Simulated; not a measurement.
# Monolayer SnO in a field along the normal: induced dipole (PBEsol)

A gate puts a field across monolayer SnO. How large is the induced dipole, and what happens to the gap?

All values are computed: unnamed code, PBEsol, plane waves, no spin–orbit coupling; sawtooth field with a dipole correction, atoms held at their zero-field places, cell area 14.3 Å². The field is the one in the vacuum. Energy changes count from the zero-field run.

```
field (V/Å)  dipole (e·Å)  energy change (meV)  gap on the path (eV)
       0.05         0.020                 -0.5                  2.50
        0.1         0.039                 -2.0                  2.50
        0.2             ?                    ?                     ?
        0.3         0.116                -17.5                  2.50
        0.4         0.155                -31.0                  2.49
```

**Fit.** A least-squares line through the shown values, as rounded, is dipole = 0.000 + 0.386 × field (V/Å); it misses them by 0.001 e·Å at most. The fit misses the rows by 0.000 e·Å on average, and their plain mean by 0.053 e·Å, so the fit does better. The slope is the electronic polarisability of the cell, α = 0.386 e·Å²/V. It also sets the energy, −αF²/2 for a sheet without a dipole of its own: -30.9 meV at 0.4 V/Å. From the weakest to the strongest field the gap on the path changes by -0.01 eV.

**The withheld row.** The prediction is 0.000 + 0.386 × (0.2) = 0.077 e·Å. The run gave dipole 0.078 e·Å, energy change -7.8 meV, gap on the path 2.50 eV. The miss in dipole is +0.001 e·Å, within the scatter of the fitted rows. The mean of the shown rows would have missed by -0.004 e·Å.

Ions don't move, so the lattice part of the screening is missing; semilocal functionals overestimate polarisabilities somewhat.

Measured cost of this study's runs, whether or not they are used above (SnO, 4 atoms, cutoff 420 eV), all on 4 threads of Arm Neoverse V2, shared host:

| run | level | k-mesh | runs | wall time |
| --- | --- | --- | --- | --- |
| relaxation of atoms | PBEsol+D3(BJ) | 6×6×1 | 1 | 7.7 s |
| SCF, states at listed k-points and DOS | PBEsol | 8×8×1 | 1 | 9.8 s |
| SCF and bands | PBEsol | 8×8×1 | 5 | 9.6 to 10 s each |

[Logs are printed without paths, hosts, clocks, repeated set-up lines and the standing remarks that a program may print on its own settings, such as how far it seeks lower states.]
